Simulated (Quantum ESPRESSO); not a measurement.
# Optical response of CsI

Wanted: where CsI starts to absorb, how strongly, and its refractive index.

Calculated with Quantum ESPRESSO 7.5; DFT, PBE, plane waves with norm-conserving potentials (PseudoDojo), scalar-relativistic, independent-particle optical response without local fields and without the non-local commutator.

## Step 1: The structure

The structure is cubic, space group Pm-3m (No. 221). Conventional cell: a = 4.567 Å, b = 4.567 Å, c = 4.567 Å, α = 90.00°, β = 90.00°, γ = 90.00°. Nearest to Cs lie 8 I at 3.95 Å. I has 8 Cs at 3.95 Å nearest. Farther neighbours and most contacts between anions are not listed.

## Step 2: Ground state

First the ground state: is it a metal or has it a gap?

This step: DFT, PBE, plane waves with norm-conserving potentials (PseudoDojo), scalar-relativistic, ground state (Quantum ESPRESSO 7.5).

scf.in reads:

```
&control
  calculation = 'scf'
  prefix = 'x'
  outdir = './tmp'
  pseudo_dir = './'
  verbosity = 'high'
/
&system
  ibrav = 0
  nat = 2
  ntyp = 2
  ecutwfc = 70
  occupations = 'smearing'
  smearing = 'fd'
  degauss = 0.003675
  nbnd = 12
/
&electrons
  conv_thr = 1e-09
  electron_maxstep = 100
/
ATOMIC_SPECIES
  Cs 1.0 Cs.upf
  I 1.0 I.upf
CELL_PARAMETERS angstrom
  4.566700000000 0.000000000000 0.000000000000
  0.000000000000 4.566700000000 0.000000000000
  0.000000000000 0.000000000000 4.566700000000
ATOMIC_POSITIONS crystal
  Cs 0.000000000000 0.000000000000 0.000000000000
  I 0.500000000000 0.500000000000 0.500000000000
K_POINTS automatic
  5 5 5 0 0 0
```

Command:

```
$ mpirun -n 4 pw.x -nk 4 -in scf.in
```

The log of the run:

```text
for quantum simulation of materials; please cite

     using ibrav=0 with symmetry is DISCOURAGED, use correct ibrav instead

     G-vector sticks info
     --------------------
     sticks:   dense  smooth     PW     G-vecs:    dense   smooth      PW
     Sum        1649    1649    473                50733    50733    7521

     Using Slab Decomposition

     bravais-lattice index     =            0
     lattice parameter (alat)  =       8.6298  a.u.
     unit-cell volume          =     642.6937 (a.u.)^3
     number of atoms/cell      =            2
     number of atomic types    =            2
     number of electrons       =        16.00
     number of Kohn-Sham states=           12
     kinetic-energy cutoff     =      70.0000  Ry
     charge density cutoff     =     280.0000  Ry
     scf convergence threshold =      1.0E-09
     mixing beta               =       0.7000
     number of iterations used =            8  plain     mixing
     Exchange-correlation= PBE
                           (   1   4   3   4   0   0   0)

     celldm(1)=   8.629812  celldm(2)=   0.000000  celldm(3)=   0.000000
     celldm(4)=   0.000000  celldm(5)=   0.000000  celldm(6)=   0.000000

     crystal axes: (cart. coord. in units of alat)
               a(1) = (   1.000000   0.000000   0.000000 )
               a(2) = (   0.000000   1.000000   0.000000 )
               a(3) = (   0.000000   0.000000   1.000000 )

     reciprocal axes: (cart. coord. in units 2 pi/alat)
               b(1) = (  1.000000  0.000000  0.000000 )
               b(2) = (  0.000000  1.000000  0.000000 )
               b(3) = (  0.000000  0.000000  1.000000 )

     ./Cs.upf
     Pseudo is Norm-conserving + core correction, Zval =  9.0
     Generated using ONCVPSP code by D. R. Hamann
     Using radial grid of 2414 points,  8 beta functions with:
                l(1) =   0
                l(2) =   0
                l(3) =   1
                l(4) =   1
                l(5) =   2
                l(6) =   2
                l(7) =   3
                l(8) =   3

     ./I.upf
     Pseudo is Norm-conserving + core correction, Zval =  7.0
     Generated using ONCVPSP code by D. R. Hamann
     Using radial grid of 1196 points,  6 beta functions with:
                l(1) =   0
                l(2) =   0
                l(3) =   1
                l(4) =   1
                l(5) =   2
                l(6) =   2

     atomic species   valence    mass     pseudopotential
     Cs                9.00     1.00000     Cs( 1.00)
     I                 7.00     1.00000     I ( 1.00)

     48 Sym. Ops., with inversion, found

                                    s                        frac. trans.

     [... symmetry matrices left out ...]
   Cartesian axes

     site n.     atom                  positions (alat units)
         1        Cs     tau(   1) = (   0.0000000   0.0000000   0.0000000  )
         2        I      tau(   2) = (   0.5000000   0.5000000   0.5000000  )

   Crystallographic axes

     site n.     atom                  positions (cryst. coord.)
         1        Cs     tau(   1) = (  0.0000000  0.0000000  0.0000000  )
         2        I      tau(   2) = (  0.5000000  0.5000000  0.5000000  )

     number of k points=    10  Fermi-Dirac smearing, width (Ry)=  0.0037
                       cart. coord. in units 2pi/alat
        k(    1) = (   0.0000000   0.0000000   0.0000000), wk =   0.0160000
        k(    2) = (   0.0000000   0.0000000   0.2000000), wk =   0.0960000
        k(    3) = (   0.0000000   0.0000000   0.4000000), wk =   0.0960000
        k(    4) = (   0.0000000   0.2000000   0.2000000), wk =   0.1920000
        k(    5) = (   0.0000000   0.2000000   0.4000000), wk =   0.3840000
        k(    6) = (   0.0000000   0.4000000   0.4000000), wk =   0.1920000
        k(    7) = (   0.2000000   0.2000000   0.2000000), wk =   0.1280000
        k(    8) = (   0.2000000   0.2000000   0.4000000), wk =   0.3840000
        k(    9) = (   0.2000000   0.4000000   0.4000000), wk =   0.3840000
        k(   10) = (   0.4000000   0.4000000   0.4000000), wk =   0.1280000

                       cryst. coord.
        k(    1) = (   0.0000000   0.0000000   0.0000000), wk =   0.0160000
        k(    2) = (   0.0000000   0.0000000   0.2000000), wk =   0.0960000
        k(    3) = (   0.0000000   0.0000000   0.4000000), wk =   0.0960000
        k(    4) = (   0.0000000   0.2000000   0.2000000), wk =   0.1920000
        k(    5) = (   0.0000000   0.2000000   0.4000000), wk =   0.3840000
        k(    6) = (   0.0000000   0.4000000   0.4000000), wk =   0.1920000
        k(    7) = (   0.2000000   0.2000000   0.2000000), wk =   0.1280000
        k(    8) = (   0.2000000   0.2000000   0.4000000), wk =   0.3840000
        k(    9) = (   0.2000000   0.4000000   0.4000000), wk =   0.3840000
        k(   10) = (   0.4000000   0.4000000   0.4000000), wk =   0.1280000

     Dense  grid:    50733 G-vectors     FFT dimensions: (  45,  45,  45)

     Initial potential from superposition of free atoms

     starting charge      15.9618, renormalised to      16.0000
     Starting wfcs are    9 randomized atomic wfcs +    3 random wfcs

     Self-consistent Calculation

     iteration #  1     ecut=    70.00 Ry     beta= 0.70
     Davidson diagonalization with overlap

            60 MiB given to the printing process from OS
            34 MiB allocation reported by mallinfo(arena+hblkhd)
------------------
     ethr =  1.00E-02,  avg # of iterations =  5.9

     Threshold (ethr) on eigenvalues was too large:
     Diagonalizing with lowered threshold

     Davidson diagonalization with overlap

            67 MiB given to the printing process from OS
            35 MiB allocation reported by mallinfo(arena+hblkhd)
------------------
     ethr =  1.99E-04,  avg # of iterations =  4.7

     total energy              =     -72.84347283 Ry
     estimated scf accuracy    <       0.03050696 Ry

     iteration #  2     ecut=    70.00 Ry     beta= 0.70
     Davidson diagonalization with overlap

            77 MiB given to the printing process from OS
            49 MiB allocation reported by mallinfo(arena+hblkhd)
------------------
     ethr =  1.91E-04,  avg # of iterations =  2.3

     total energy              =     -72.85236839 Ry
     estimated scf accuracy    <       0.00503564 Ry

     iteration #  3     ecut=    70.00 Ry     beta= 0.70
     Davidson diagonalization with overlap

            78 MiB given to the printing process from OS
            50 MiB allocation reported by mallinfo(arena+hblkhd)
------------------
     ethr =  3.15E-05,  avg # of iterations =  5.2

     total energy              =     -72.85338841 Ry
     estimated scf accuracy    <       0.00014621 Ry

     iteration #  4     ecut=    70.00 Ry     beta= 0.70
     Davidson diagonalization with overlap

            80 MiB given to the printing process from OS
            52 MiB allocation reported by mallinfo(arena+hblkhd)
------------------
     ethr =  9.14E-07,  avg # of iterations =  9.2

     total energy              =     -72.85346819 Ry
     estimated scf accuracy    <       0.00000902 Ry

     iteration #  5     ecut=    70.00 Ry     beta= 0.70
     Davidson diagonalization with overlap

            81 MiB given to the printing process from OS
            53 MiB allocation reported by mallinfo(arena+hblkhd)
------------------
     ethr =  5.63E-08,  avg # of iterations =  4.2

     total energy              =     -72.85347473 Ry
     estimated scf accuracy    <       0.00000025 Ry

     iteration #  6     ecut=    70.00 Ry     beta= 0.70
     Davidson diagonalization with overlap

            83 MiB given to the printing process from OS
            55 MiB allocation reported by mallinfo(arena+hblkhd)
------------------
     ethr =  1.55E-09,  avg # of iterations =  5.4

     total energy              =     -72.85347518 Ry
     estimated scf accuracy    <       0.00000005 Ry

     iteration #  7     ecut=    70.00 Ry     beta= 0.70
     Davidson diagonalization with overlap

            84 MiB given to the printing process from OS
            57 MiB allocation reported by mallinfo(arena+hblkhd)
------------------
     ethr =  2.91E-10,  avg # of iterations =  3.5

     End of self-consistent calculation

          k = 0.0000 0.0000 0.0000 (  6403 PWs)   bands (ev):

   -17.2291  -7.5030  -3.9267  -3.9267  -3.9267   3.0659   3.0659   3.0659
     7.0357   7.3473   7.3473  10.9381

     occupation numbers
     1.0000   1.0000   1.0000   1.0000   1.0000   1.0000   1.0000   1.0000
     0.0000   0.0000   0.0000   0.0000

          k = 0.0000 0.0000 0.2000 (  6375 PWs)   bands (ev):

   -17.2206  -7.5064  -3.9807  -3.9050  -3.9050   2.4444   3.0154   3.0154
     7.5847   7.8097   8.2025  10.8324

     occupation numbers
     1.0000   1.0000   1.0000   1.0000   1.0000   1.0000   1.0000   1.0000
     0.0000   0.0000   0.0000   0.0000

          k = 0.0000 0.0000 0.4000 (  6383 PWs)   bands (ev):

   -17.2068  -7.5150  -4.0518  -3.8694  -3.8694   1.7068   2.9305   2.9305
     8.1916   9.2559   9.6679  10.1971

     occupation numbers
     1.0000   1.0000   1.0000   1.0000   1.0000   1.0000   1.0000   1.0000
     0.0000   0.0000   0.0000   0.0000

          k = 0.0000 0.2000 0.2000 (  6350 PWs)   bands (ev):

   -17.2124  -7.4883  -4.0565  -3.9273  -3.8861   2.3463   2.7230   3.0094
     8.0025   8.2191   8.6228  10.1686

     occupation numbers
     1.0000   1.0000   1.0000   1.0000   1.0000   1.0000   1.0000   1.0000
     0.0000   0.0000   0.0000   0.0000

     [... further k points left out ...]

     the Fermi energy is     5.9692 ev

!    total energy              =     -72.85347520 Ry
     estimated scf accuracy    <          9.0E-10 Ry
     smearing contrib. (-TS)   =      -0.00000000 Ry
     internal energy E=F+TS    =     -72.85347520 Ry

     The total energy is F=E-TS. E is the sum of the following terms:
     one-electron contribution =      -4.68867974 Ry
     hartree contribution      =       8.09237004 Ry
     xc contribution           =     -21.80724370 Ry
     ewald contribution        =     -54.44992180 Ry

     convergence has been achieved in   7 iterations

     XML data file, charge density, pseudopotentials, collected wavefunctions

                                        0.00s GPU  (     139 calls)

=------------------------------------------------------------------------------=
   JOB DONE.
=------------------------------------------------------------------------------=
```

The job ended after 3.7 s (4 MPI ranks of Arm Neoverse V2, shared host; peak memory 0.08 GiB).

This step gave:

- total energy: -72.85 Ry
- gap on the k-mesh: 3.929 eV
- direct gap on the mesh: 3.970 eV

There is a gap, 3.93 eV on this mesh (points off the mesh can give less), so no carriers' term is needed.

(Part 1 of 3 ends here.)

[Machine, clock, banner and «Message from routine» lines are left out of the logs.]

[Logs are printed without paths, hosts, clocks, repeated set-up lines and the standing remarks that a program may print on its own settings, such as how far it seeks lower states.]

[Hosts, paths, dates, database ids (printed as entryN), source tags and the programs' standing remarks are cut or masked in the printed files.]
